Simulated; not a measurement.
**Tuning the hybrid under G0W0: Selenium (P3_121, 3 atoms a cell)**

Aim: G0W0 for Selenium (P3_121, 3 atoms a cell) as the exact-exchange fraction of the start is raised.

Program: an electronic-structure code. Level of theory: G0W0 on a series of starts, plane waves, PAW. Results are calculated unless marked as measured.

**Experimental background.**

- Gap 1.68 eV: quasiparticle gap from dI/dV; STS; 78 K; film (ultrathin trigonal Se film on Te film) (“Selenium / Tellurium Two-Dimensional Structures: from Isovalent Se Dopants in Te to Atomically Thin Se Films”, 2023, arxiv:2307.02723).

- Gap 1.95 ± 0.04 eV: optical gap from Tauc plot, consistent with EQE derivative; UV-vis absorption; film (evaporated film annealed at 200 C for 2 min) (“Ultrathin high band gap solar cells with improved efficiencies from the world’s oldest photovoltaic material”, 2017, pmc:5613033).

Most raw output is cut from this account.

## 1. Starting point

Symmetry: P3_121, No. 152, trigonal system. The conventional cell has a = 4.366 Å, b = 4.366 Å, c = 4.954 Å, α = 90.00°, β = 90.00°, γ = 120.00°. Nearest to Se lie 2 Se at 2.37 Å.

The cell and positions come from the Crystallography Open Database and are kept as given unless a step says otherwise.

## 2. Start PBE

Now the one-shot GW correction: screening in the RPA, then the self-energy of the levels asked for. This step takes PAW set soft_1 files.

This step: G0W0 on PBE, plane waves, PAW; PAW set soft_1.

input.yaml

```yaml
crystal:
  lattice:
    - [4.3662, 0.0, 0.0]
    - [-2.1831, 3.781240118, 0.0]
    - [0.0, 0.0, 4.9536]
  atoms:
    - { symbol: Se, position: [0.2254, 0.0, 0.3333333333] }
    - { symbol: Se, position: [0.0, 0.2254, 0.6666666667] }
    - { symbol: Se, position: [0.7746, 0.7746, 0.0] }
kpoints:
  mp_grid: { grid: [6, 6, 4] }
hamiltonian:
  xc: pbe
  pseudopotentials: { kind: paw, paw: { folder: soft_1 } }
scf:
  occupations: { method: fixed }
gw:
  n_empty_bands: 341
  ecut_chi: 150.0
  qp_bands: [v2, c2]
  qp_kpoints: band_edges
  screening: { model: contour_deformation }
```

Started as:

```sh
$ dft run input.yaml --threads 3 --pin off --max-ram 92160MiB --backend cuda --events-out ev --progress --plain --runs-dir out --devices 1 --max-vram 13GiB
```

The job ended after 72 s (1 × NVIDIA H100 80GB HBM3 (shared by 6 runs) with 3 threads of AMD EPYC 7R13 (Zen 3), shared host; peak memory 1.8 GiB; 2.2 min of CPU time).

This step gave:

| Quantity | Value |
| --- | --- |
| bands summed | 365 |
| RPA ε∞ on this mesh (eigenvalues) | 9.138, 9.138, 13.71 |
| plane waves in the screening matrix | 351 |
| q-points in the mesh | 144 |
| G0W0 gap on the mesh | 1.715 eV |
| k of the valence top | 0, -0.5, -0.5 |
| k of the conduction bottom | 0.3333, 0.3333, -0.5 |
| starting gap on the mesh | 1.022 eV |
| Z at the valence top | 0.7379 |
| Z at the conduction bottom | 0.7430 |
| least direct G0W0 gap on the computed points | 1.972 eV |

The gap on the mesh goes from 1.02 eV to 1.72 eV, a correction of +0.69 eV. Between the two edge states, bare exchange in place of the xc potential would open the gap by 5.37 eV, and correlation takes back 4.68 eV.

## 3. Start PBE with 35 % screened exact exchange

The share of exact exchange in the start is moved, to follow start and result together. These starts are built on PBE, whatever the semilocal base run was.

This step: G0W0 on PBE with a share 0.35 of screened exact exchange (omega 0.2078 1/A), plane waves, PAW; PAW set soft_1.

input.yaml, as its differences from that of step 2:

```diff
@@ -12,3 +12,6 @@
 hamiltonian:
-  xc: pbe
+  xc:
+    exchange: pbe
+    correlation: pbe
+    exx: { coeff: 0.35, omega: 0.2078 }
   pseudopotentials: { kind: paw, paw: { folder: soft_1 } }
```

It took 76 s on 1 × NVIDIA H100 80GB HBM3 (shared by 6 runs) with 3 threads; peak memory 2.1 GiB.

This step gave:

```
bands summed                                 : 365
RPA ε∞ on this mesh (eigenvalues)            : 5.452, 5.452, 8.200
plane waves in the screening matrix          : 351
q-points in the mesh                         : 144
G0W0 gap on the mesh                         : 2.337 eV
k of the valence top                         : 0, -0.5, -0.5
k of the conduction bottom                   : 0.3333, 0.3333, -0.5
starting gap on the mesh                     : 2.123 eV
Z at the valence top                         : 0.7863
Z at the conduction bottom                   : 0.7902
least direct G0W0 gap on the computed points : 2.631 eV
```

Against the run with 6×6×4 mesh, 341 empty bands, screening to 150 eV, PAW set soft_1 files on PBE, the gap moves by +0.62 eV, while the start moved by +1.10 eV.

## 4. Start PBE with 40 % screened exact exchange

This step: G0W0 on PBE with a share 0.4 of screened exact exchange (omega 0.2078 1/A), plane waves, PAW; PAW set soft_1.

input.yaml, as its differences from that of step 3:

```diff
@@ -15,3 +15,3 @@
     correlation: pbe
-    exx: { coeff: 0.35, omega: 0.2078 }
+    exx: { coeff: 0.4, omega: 0.2078 }
   pseudopotentials: { kind: paw, paw: { folder: soft_1 } }
```

Wall time 90 s (1 × NVIDIA H100 80GB HBM3 (shared by 6 runs) with 3 threads); peak memory 2.1 GiB; 2.2 min of CPU time.

Numbers from this step:

```
bands summed                                 : 365
RPA ε∞ on this mesh (eigenvalues)            : 5.170, 5.170, 7.737
plane waves in the screening matrix          : 351
G0W0 gap on the mesh                         : 2.425 eV
k of the valence top                         : 0, -0.5, -0.5
k of the conduction bottom                   : 0.3333, 0.3333, -0.5
starting gap on the mesh                     : 2.302 eV
least direct G0W0 gap on the computed points : 2.723 eV
```

Against the run with 6×6×4 mesh, 341 empty bands, screening to 150 eV, PAW set soft_1 files on PBE with 35 % screened exact exchange, the gap moves by +0.09 eV, while the start moved by +0.18 eV.

## 5. Start PBE with 50 % screened exact exchange

This step: G0W0 on PBE with a share 0.5 of screened exact exchange (omega 0.2078 1/A), plane waves, PAW; PAW set soft_1.

input.yaml, as its differences from that of step 4:

```diff
@@ -15,3 +15,3 @@
     correlation: pbe
-    exx: { coeff: 0.4, omega: 0.2078 }
+    exx: { coeff: 0.5, omega: 0.2078 }
   pseudopotentials: { kind: paw, paw: { folder: soft_1 } }
```

Elapsed: 2 min, on 1 × NVIDIA H100 80GB HBM3 (shared by 6 runs) with 3 threads; peak memory 2.2 GiB; 2.9 min of CPU time.

Numbers from this step:

```
bands summed                                 : 365
RPA ε∞ on this mesh (eigenvalues)            : 4.696, 4.696, 6.950
plane waves in the screening matrix          : 351
G0W0 gap on the mesh                         : 2.598 eV
k of the valence top                         : 0, -0.5, -0.5
k of the conduction bottom                   : 0.3333, 0.3333, -0.5
starting gap on the mesh                     : 2.673 eV
least direct G0W0 gap on the computed points : 2.906 eV
```

Against the run with 6×6×4 mesh, 341 empty bands, screening to 150 eV, PAW set soft_1 files on PBE with 40 % screened exact exchange, the gap moves by +0.17 eV, while the start moved by +0.37 eV.

## 6. Start PBE with 60 % screened exact exchange

This step: G0W0 on PBE with a share 0.6 of screened exact exchange (omega 0.2078 1/A), plane waves, PAW; PAW set soft_1.

input.yaml, as its differences from that of step 5:

```diff
@@ -15,3 +15,3 @@
     correlation: pbe
-    exx: { coeff: 0.5, omega: 0.2078 }
+    exx: { coeff: 0.6, omega: 0.2078 }
   pseudopotentials: { kind: paw, paw: { folder: soft_1 } }
```

It took 88 s on 1 × NVIDIA H100 80GB HBM3 (shared by 6 runs) with 3 threads; peak memory 2.2 GiB; 1.9 min of CPU time.

Numbers from this step:

```yaml
bands_summed: 365
rpa_eps_infinity_on_this_mesh_eigenvalues: 4.317, 4.317, 6.309
plane_waves_in_the_screening_matrix: 351
g0w0_gap_on_the_mesh: 2.767 eV
k_of_the_valence_top: 0, -0.5, -0.5
k_of_the_conduction_bottom: 0.3333, 0.3333, -0.5
starting_gap_on_the_mesh: 3.060 eV
least_direct_g0w0_gap_on_the_computed_points: 3.084 eV
```

Against the run with 6×6×4 mesh, 341 empty bands, screening to 150 eV, PAW set soft_1 files on PBE with 50 % screened exact exchange, the gap moves by +0.17 eV, while the start moved by +0.39 eV.

## 7. Start PBE with 90 % screened exact exchange

This step: G0W0 on PBE with a share 0.9 of screened exact exchange (omega 0.2078 1/A), plane waves, PAW; PAW set soft_1.

input.yaml, as its differences from that of step 6:

```diff
@@ -15,3 +15,3 @@
     correlation: pbe
-    exx: { coeff: 0.6, omega: 0.2078 }
+    exx: { coeff: 0.9, omega: 0.2078 }
   pseudopotentials: { kind: paw, paw: { folder: soft_1 } }
```

Run time: 1.8 min. Hardware: 1 × NVIDIA H100 80GB HBM3 (shared by 6 runs) with 3 threads; peak memory 2.2 GiB; 2.5 min of CPU time.

Numbers from this step:

| Item | Value |
| --- | --- |
| bands summed | 365 |
| RPA ε∞ on this mesh (eigenvalues) | 3.535, 3.535, 4.966 |
| plane waves in the screening matrix | 351 |
| G0W0 gap on the mesh | 3.245 eV |
| k of the valence top | 0, -0.5, -0.5 |
| k of the conduction bottom | 0.3333, 0.3333, -0.5 |
| starting gap on the mesh | 4.276 eV |
| least direct G0W0 gap on the computed points | 3.588 eV |

Against the run with 6×6×4 mesh, 341 empty bands, screening to 150 eV, PAW set soft_1 files on PBE with 60 % screened exact exchange, the gap moves by +0.48 eV, while the start moved by +1.22 eV.

## 8. The series

All with 6×6×4 mesh, 341 empty bands, screening to 150 eV, PAW set soft_1 files. The hybrids mix exact exchange into PBE, at short range alone; the row at zero is PBE. Times are wall times on 1 × NVIDIA H100 80GB HBM3 (shared by 6 runs) with 3 threads of AMD EPYC 7R13 (Zen 3), shared host, good to a factor of about two.

| exact-exchange fraction | starting gap (eV) | G0W0 gap (eV) | shift (eV) | mean RPA ε∞ | time |
| --- | --- | --- | --- | --- | --- |
| 0 | 1.02 | 1.72 | +0.69 | 10.66 | 72 s |
| 0.35 | 2.12 | 2.34 | +0.21 | 6.37 | 76 s |
| 0.4 | 2.30 | 2.42 | +0.12 | 6.03 | 90 s |
| 0.5 | 2.67 | 2.60 | −0.08 | 5.45 | 2 min |
| 0.6 | 3.06 | 2.77 | −0.29 | 4.98 | 88 s |
| 0.9 | 4.28 | 3.25 | −1.03 | 4.01 | 1.8 min |

The parts of the quasiparticle energy at the two band edges (eV; QP = start + Σx + Σc − Vxc):

| run | edge | start | Σx | Σc | Vxc | Z | QP |
| --- | --- | --- | --- | --- | --- | --- | --- |
| PBE | valence top | 6.53 | -17.31 | 1.09 | -15.67 | 0.74 | 5.98 |
| PBE | conduction bottom | 7.55 | -11.33 | -3.59 | -15.06 | 0.74 | 7.69 |
| PBE with 90 % screened exact exchange | valence top | 4.63 | -17.84 | 0.89 | -17.59 | 0.84 | 5.27 |
| PBE with 90 % screened exact exchange | conduction bottom | 8.94 | -10.10 | -3.42 | -13.10 | 0.84 | 8.52 |

For a hybrid start, Vxc holds its share of exact exchange. Where G0W0 reorders the edges (PBE with 90 % screened exact exchange), the two states listed lie further apart at the start than the starting gap.

## 9. Results

```
PBE                                   : start 1.02 eV, G0W0 1.72 eV
PBE with 35 % screened exact exchange : start 2.12 eV, G0W0 2.34 eV
PBE with 40 % screened exact exchange : start 2.30 eV, G0W0 2.42 eV
PBE with 50 % screened exact exchange : start 2.67 eV, G0W0 2.60 eV
PBE with 60 % screened exact exchange : start 3.06 eV, G0W0 2.77 eV
PBE with 90 % screened exact exchange : start 4.28 eV, G0W0 3.25 eV
known limits                          : not at the basis limit; no spin-orbit coupling
```

What this shows: From 0 to 0.9 the starting gap changes by +3.25 eV and the G0W0 gap by +1.53 eV, while the mean ε∞ goes from 10.66 to 4.01. The correction changes sign near 0.46, where start and G0W0 agree at about 2.53 eV. Against experiment, by G0W0@PBE: the gap of 1.72 eV lies +0.04 eV from the measured 1.68 eV (electronic, 78 K, 2023); the gap of 1.72 eV lies −0.23 eV from the measured 1.95 ± 0.04 eV (optical, 2017). An exciton line or allowed optical edge lies below the quasiparticle gap by the binding energy; a forbidden edge can push the onset above it. The fundamental gap at the top of the series is 3.25 eV. These are gaps on a coarse mesh. The calculation has static nuclei and no excitons; a measured gap holds zero-point and thermal motion, which mostly lowers it. Bands and cutoff are finite, so the gap is not at the basis limit. The miss can reach some tenths of an eV and take either sign; the mesh is an error of its own. The many-body steps are scalar-relativistic: spin-orbit coupling is not in them.

[Paths, hosts, dates, memory and timing lines, banners, echoed tables and standing remarks are left out of the program output.]

[Logs are printed without paths, hosts, clocks, repeated set-up lines and the standing remarks that a program may print on its own settings, such as how far it seeks lower states.]

[Runs of the session that timed out or met a known fault of the program may be left out.]

[Cells called generated may have been cut or substituted from an entry of the Crystallography Open Database or the Materials Project.]

[Hosts, paths, dates, database ids (printed as entryN), source tags and the programs' standing remarks are cut or masked in the printed files.]
